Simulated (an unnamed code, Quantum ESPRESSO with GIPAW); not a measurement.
# From a shielding tensor to span, skew and asymmetry: 19F in KNbF6

A GIPAW calculation (PBEsol, plane-wave PAW, Quantum ESPRESSO with GIPAW in a patched development version; no macroscopic shape term) gives this shielding tensor, in ppm and Cartesian axes, for one F site of KNbF6 (atom 9; bound to NbK2; site symmetry m2m):

```
     73.75     -190.77        0.00
   -190.77       73.75        0.00
      0.00        0.00     -107.70
```

The cell is the P4_2/mcm form of a database entry, atoms relaxed, static and at 0 K.

**Task.** Find the isotropic shielding, the principal values, span and skew, and the reduced anisotropy and asymmetry.

1. The isotropic value is a third of the trace: (73.75 + 73.75 − 107.70) / 3 = 13.3 ppm.

2. Line positions depend to first order on the symmetric part alone, (σ + σᵀ)/2, which here differs from the tensor by rounding at most. Less the isotropic value it is

```
     60.48     -190.77        0.00
   -190.77       60.48        0.00
      0.00        0.00     -120.97
```

3. For this traceless matrix D, let p = tr(D²)/6 = 15789 and q = det(D)/2 = 1979919. With φ = arccos(q / p^(3/2)) / 3 = 1.23°, the eigenvalues are 2√p cos(φ + 120°·m): 251.3, -121.0 and -130.3. So σ11 = -117.0, σ22 = -107.7 and σ33 = 264.5 ppm.

4. Span Ω = σ33 − σ11 = 381.5 ppm. Skew κ = 3(σ_iso − σ22)/Ω = 0.95.

5. In the Haeberlen order, zz is the value farthest from σ_iso (264.5), yy the nearest (-107.7). The reduced anisotropy is σ_zz − σ_iso = 251.3 ppm and η = (σ_yy − σ_xx)/(σ_zz − σ_iso) = 0.04.

6. From the shielding alone, a static powder pattern of a rigid site is 381.5 ppm wide, with its peak 372.2 ppm from the most shielded edge; dipolar couplings among these abundant spins would blur it.

Wall times in the study that this comes from, which may hold more runs than are used here (PBEsol, KNbF6, 16 atoms, k-mesh 3×3×2, cutoff 55 Ry), all on 4 MPI ranks of Intel Xeon Platinum 8488C (Sapphire Rapids), shared host:

| program | run | wall time |
| --- | --- | --- |
| Quantum ESPRESSO's pw.x | SCF | 53 s |
| Quantum ESPRESSO's gipaw.x | NMR shieldings | 4.8 min |

Each time is that of one step. Some steps read the files of earlier runs, which need not all be listed here.

[Banner, clock, file and message-heading lines were taken out of the pw.x and gipaw.x logs.]

[Logs are printed without paths, hosts, clocks, repeated set-up lines and the standing remarks that a program may print on its own settings, such as how far it seeks lower states.]

[Hosts, paths, dates, database ids (printed as entryN), source tags and the programs' standing remarks are cut or masked in the printed files.]

[This study's Quantum ESPRESSO runs used a patched development version (8.0dev).]
